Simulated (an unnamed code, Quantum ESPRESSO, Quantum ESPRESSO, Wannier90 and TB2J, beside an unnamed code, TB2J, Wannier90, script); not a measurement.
# CrN: exchange couplings from Wannier functions

Aim: the exchange couplings of CrN from a Wannier model by TB2J, checked against a sum over the plane-wave states themselves.

Calculated with Quantum ESPRESSO, Wannier90 and TB2J, beside the unnamed code; PBEsol, plane waves, collinear spins.

This account leaves out most program logs.

In doubt: couplings from runs with rigid moments are approximate, which bears on exchange couplings and what follows from them.

## Step 1: Starting point

Symmetry: F-43m, No. 216, cubic system. The conventional cell has a = 4.400 Å, b = 4.400 Å, c = 4.400 Å, α = 90.00°, β = 90.00°, γ = 90.00°. Cr has 4 N at 1.91 Å nearest. Nearest to N lie 4 Cr at 1.91 Å. Farther neighbours and most contacts between anions are not listed.

The cell is taken from the Materials Project. The cell comes from a database of computed structures and need not be a phase that has been made.

## Step 2: The magnetic state

Isotropic couplings come from the two spin channels of a collinear state, so this run has no spin–orbit coupling. It also sets the energy scale for the windows.

Starting order: parallel moments.

Input file scf.in:

```
&control
  calculation = 'scf', prefix = 'w', outdir = './tmp', pseudo_dir = './pseudo'
/
&system
  ibrav = 0, nat = 2, ntyp = 2
  ecutwfc = 80
  occupations = 'smearing', smearing = 'mp', degauss = 0.009996
  nbnd = 17
  nspin = 2
  starting_magnetization(1) = 0.321
/
&electrons
  conv_thr = 1e-09, mixing_beta = 0.4, mixing_mode = 'TF', electron_maxstep = 100
/
CELL_PARAMETERS angstrom
 0.00000000 2.19985822 2.19985822
 2.19985822 0.00000000 2.19985822
 2.19985822 2.19985822 0.00000000
ATOMIC_SPECIES
 Cr 1.0 Cr.upf
 N 1.0 N.upf
ATOMIC_POSITIONS crystal
 Cr 0.25000000 0.25000000 0.25000000
 N 0.00000000 0.00000000 0.00000000
K_POINTS automatic
 8 8 8 0 0 0
```

Launch:

```console
> OMP_NUM_THREADS=1 mpirun -n 2 pw.x -nk 2 -in scf.in > scf.out
```

Numbers from this step:

| Item | Value |
| --- | --- |
| Fermi energy | 13.75 eV |
| magnetization | 1.99 μB |
| absolute magnetization | 2.21 μB |

Spin moment in the sphere by atom:

```tsv
atom	spin moment in the sphere (μB)
Cr1	1.66
N2	-0.10
```

The run ends ferromagnetic, in the typed pattern.

## Step 3: States on the Wannier mesh

This interface needs every point of a uniform mesh, without symmetry, and many empty states for the outer window.

Input file nscf.in:

```
&control
  calculation = 'nscf', prefix = 'w', outdir = './tmp', pseudo_dir = './pseudo', verbosity = 'low'
/
&system
  ibrav = 0, nat = 2, ntyp = 2
  ecutwfc = 80
  occupations = 'smearing', smearing = 'mp', degauss = 0.009996
  nbnd = 21
  nspin = 2
  starting_magnetization(1) = 0.321
  nosym = .true., noinv = .true.
/
&electrons
  conv_thr = 1e-09, mixing_beta = 0.4, mixing_mode = 'TF', electron_maxstep = 100, diago_full_acc = .true.
/
CELL_PARAMETERS angstrom
 0.00000000 2.19985822 2.19985822
 2.19985822 0.00000000 2.19985822
 2.19985822 2.19985822 0.00000000
ATOMIC_SPECIES
 Cr 1.0 Cr.upf
 N 1.0 N.upf
ATOMIC_POSITIONS crystal
 Cr 0.25000000 0.25000000 0.25000000
 N 0.00000000 0.00000000 0.00000000
K_POINTS crystal
125
 0.0000000000 0.0000000000 0.0000000000 0.00800000
 0.0000000000 0.0000000000 0.2000000000 0.00800000
 0.0000000000 0.0000000000 0.4000000000 0.00800000
 ... (the rest of the uniform mesh)
```

Launch:

```console
> OMP_NUM_THREADS=1 mpirun -n 2 pw.x -nk 2 -in nscf.in > nscf.out
```

## Step 4: The interface to Wannier90, spin up

Overlaps and projections are written for Wannier90; the same call with spin_component = 'down' serves the other channel.

Input file pw2wan.in:

```
&inputpp
  outdir = './tmp', prefix = 'w', seedname = 'w_up'
  write_mmn = .true., write_amn = .true., spin_component = 'up'
/
```

Launch:

```console
> OMP_NUM_THREADS=1 mpirun -n 2 pw2wannier90.x -in pw2wan.in > pw2wannier90_up.out
```

## Step 5: Wannier90, spin up

The subspace is chosen for smoothness across the zone with the frozen states kept; with no localisation steps the functions are the projections of the trial orbitals on that subspace.

Input file w_up.win:

```
num_wann = 10
num_bands = 17
exclude_bands = 1-4
dis_win_max = 34.6
dis_froz_max = 16.75
dis_num_iter = 200
dis_conv_tol = 1e-7
dis_mix_ratio = 0.8
num_iter = 0
conv_tol = 1e-6
conv_window = 4
num_print_cycles = 50
guiding_centres = true
write_hr = true
write_xyz = true
begin projections
f=0.250000,0.250000,0.250000:s;d
f=0.000000,0.000000,0.000000:s;p
end projections
begin unit_cell_cart
ang
 0.00000000 2.19985822 2.19985822
 2.19985822 0.00000000 2.19985822
 2.19985822 2.19985822 0.00000000
end unit_cell_cart
begin atoms_frac
Cr 0.25000000 0.25000000 0.25000000
N 0.00000000 0.00000000 0.00000000
end atoms_frac
mp_grid = 5 5 5
begin kpoints
 0.0000000000 0.0000000000 0.0000000000
 0.0000000000 0.0000000000 0.2000000000
 0.0000000000 0.0000000000 0.4000000000
 ... (the rest of the uniform mesh)
end kpoints
```

Launch:

```console
> OMP_NUM_THREADS=1 mpirun -n 2 wannier90.x w_up > wannier90_up.out
```

Read from the output:

```yaml
gauge_invariant_spread: 7.072 Å²
diagonal_spread: 0.02666 Å²
off_diagonal_spread: 2.313 Å²
total_spread: 9.412 Å²
```

Interpolated by postw90 (geninterp) along a path through the zone, the model misses the run's bands near the Fermi energy by 8.7 meV r.m.s. (25 meV at most).

## Step 6: Wannier90, spin down

w_dn.win is the same file as w_up.win; the overlaps are those of the other spin channel.

Launch:

```console
> OMP_NUM_THREADS=1 mpirun -n 2 wannier90.x w_dn > wannier90_dn.out
```

Numbers from this step:

| Property | Result |
| --- | --- |
| gauge-invariant spread | 7.257 Å² |
| diagonal spread | 0.03212 Å² |
| off-diagonal spread | 2.446 Å² |
| total spread | 9.736 Å² |

Interpolated by postw90 (geninterp) along a path through the zone, the model misses the run's bands near the Fermi energy by 21 meV r.m.s. (91 meV at most).

## Step 7: Couplings by TB2J, mesh 5×5×5

TB2J builds Green's functions from the two spin models and rotates the on-site exchange splitting of each magnetic atom.

Launch:

```console
> OMP_NUM_THREADS=1 wann2J.py --posfile POSCAR --efermi 13.7457 --kmesh 5 5 5 --elements Cr --prefix_up w_up --prefix_down w_dn --emin -17.7 --nz 60 --rcut 8 --np 1 --output_path TB2J_results > tb2j.out
```

exchange.out, its first lines:

```text
==========================================================================================
Information:
Exchange parameters generated by TB2J 0.9.22
 Input from collinear Wannier90 data.
 Tight binding data from ./.
 Prefix of wannier function files:w_up and w_dn.
Warning: Please check if the noise level of Wannier function Hamiltonian to make sure it is much smaller than the exchange values.

Wannier90 WS interpolation: global ndegen Wigner-Seitz weights (scheme 1).

==========================================================================================
Cell (Angstrom):
0.00000000  2.19985822  2.19985822
2.19985822  0.00000000  2.19985822
2.19985822  2.19985822  0.00000000

==========================================================================================
Atoms:
(Note: charge and magmoms only count the wannier functions.)
Atom number        x             y             z       w_charge  w_magmom
Cr1             1.09992911    1.09992911    1.09992911    5.0636    2.1054
N1              0.00000000    0.00000000    0.00000000    5.9286   -0.1352
Total                                                    10.9922    1.9702

==========================================================================================
Orbitals used in decomposition:
The name of the orbitals for the decomposition:
Cr1 : ['orb_1', 'orb_2', 'orb_3', 'orb_4', 'orb_5', 'orb_6']

==========================================================================================
Exchange:
    i      j          R        J_iso(meV)          vector          distance(A)
----------------------------------------------------------------------------------------
   Cr1   Cr1   ( -1,   0,   0)  4.3543   ( 0.000, -2.200, -2.200)  3.111
J_iso:  4.3543
Combined J tensor (meV) [J = Jiso*I + DMI_antisymmetric + Jani_symmetric]:
[[4.354 0.    0.   ]
 [0.    4.354 0.   ]
 [0.    0.    4.354]]
----------------------------------------------------------------------------------------
   Cr1   Cr1   (  0,  -1,   0)  4.3543   (-2.200,  0.000, -2.200)  3.111
J_iso:  4.3543
Combined J tensor (meV) [J = Jiso*I + DMI_antisymmetric + Jani_symmetric]:
[[4.354 0.    0.   ]
 [0.    4.354 0.   ]
 [0.    0.    4.354]]
----------------------------------------------------------------------------------------
   Cr1   Cr1   (  0,   0,  -1)  4.3480   (-2.200, -2.200,  0.000)  3.111
J_iso:  4.3480
Combined J tensor (meV) [J = Jiso*I + DMI_antisymmetric + Jani_symmetric]:
[[4.348 0.    0.   ]
 [0.    4.348 0.   ]
 [0.    0.    4.348]]
----------------------------------------------------------------------------------------
   Cr1   Cr1   ( -1,   0,   1)  4.4311   ( 2.200,  0.000, -2.200)  3.111
J_iso:  4.4311
Combined J tensor (meV) [J = Jiso*I + DMI_antisymmetric + Jani_symmetric]:
[[4.431 0.    0.   ]
 [0.    4.431 0.   ]
 [0.    0.    4.431]]
```

## Step 8: Couplings by TB2J, mesh 9×9×9

A finer mesh tests the convergence of the sums.

Launch:

```console
> OMP_NUM_THREADS=1 wann2J.py --posfile POSCAR --efermi 13.7457 --kmesh 9 9 9 --elements Cr --prefix_up w_up --prefix_down w_dn --emin -17.7 --nz 60 --rcut 8 --np 1 --output_path TB2J_results > tb2j.out
```

From the coarser to the finer mesh the mean of the nearest shell goes from 4.39 to 5.95 meV, so these sums are not converged.

## Step 9: The force theorem without a model

The same theorem can be summed over the plane-wave states with the whole exchange field, which needs no model and serves as the reference.

Input file input.yaml:

```yaml
crystal:
  lattice:
    - [0.0, 2.19985822, 2.19985822]
    - [2.19985822, 0.0, 2.19985822]
    - [2.19985822, 2.19985822, 0.0]
  atoms:
    - { symbol: Cr, position: [0.25, 0.25, 0.25], spin: 3.0 }
    - { symbol: "N", position: [0.0, 0.0, 0.0] }
magnetization:
  spin_polarized: true
kpoints:
  mp_grid: { grid: [8, 8, 8] }
scf:
  occupations: { method: fermi_dirac, width: 0.1 }
  max_iter: 120
hamiltonian:
  xc: pbesol
output:
  eigenstates:
    nscf_kmesh: { grid: [10, 10, 10] }
    top_band: c28
    exchange_couplings: { magnetic: [{ species: Cr }], moments: rigid }
```

Launch:

```console
> dft run input.yaml --threads 2 --pin off --max-ram 5120MiB --backend cpu --events-out ev --progress --plain --runs-dir out
```

The job ended after 6.2 s (2 threads; peak memory 0.32 GiB).

Both sets by shell (meV; means, or a range where the pairs of a shell differ clearly):

```tsv
pair	distance (Å)	pairs	TB2J	without a model
Cr-Cr	3.111	12	5.95	4.28
Cr-Cr	4.400	6	-0.673	-0.408
Cr-Cr	5.389	24	-0.972	-0.489
Cr-Cr	6.222	12	0.118	-0.199
Cr-Cr	6.957	24	0.171	0.103
```

## Step 10: Summary of results

```yaml
j_of_cr_cr_at_3p111_a_tb2j: 5.95 meV
j_of_cr_cr_at_3p111_a_without_a_model: 4.28 meV
r_m_s_difference_over_the_listed_pairs: 43 % of the reference
```

**Reading.** For the strongest shell of the reference, Cr-Cr at 3.111 Å, TB2J gives 5.95 meV and the sum without a model 4.28 meV; over all listed pairs the two differ by 43 % of the reference (r.m.s.). The TB2J set misses by more than a quarter, so it isn't confirmed. TB2J takes the on-site part of the exchange splitting and leaves out spin-dependent hoppings, so its couplings hang on the Wannier functions; known faults of TB2J with misplaced Wannier centres can add to a miss. The reference is free of that choice, but its convergence in the mesh wasn't tested. Potentials (norm-conserving and PAW), meshes and smearings (0.136 and 0.1 eV) differ too, and the largest site moments are 1.66 and 1.53 μB. Both rotate rigid moments at a frozen potential, which can miss size and sign. The typed state was kept; it was not shown to be the lowest, and a real sample may order otherwise.

[Logs and program files are shortened in this print: banners, set-up blocks, solver, clock and traceback lines can be left out without a mark of their own.]

[Logs are printed without paths, hosts, clocks, repeated set-up lines and the standing remarks that a program may print on its own settings, such as how far it seeks lower states.]

[Hosts, paths, dates, database ids (printed as entryN), source tags and the programs' standing remarks are cut or masked in the printed files.]

[Where a cell is said to come from a database of computed structures, the database is the Materials Project.]

[Lattice constants of own cells that a recipe calls measured were typed without a cited source.]

[This study's Quantum ESPRESSO runs used version 7.5.]
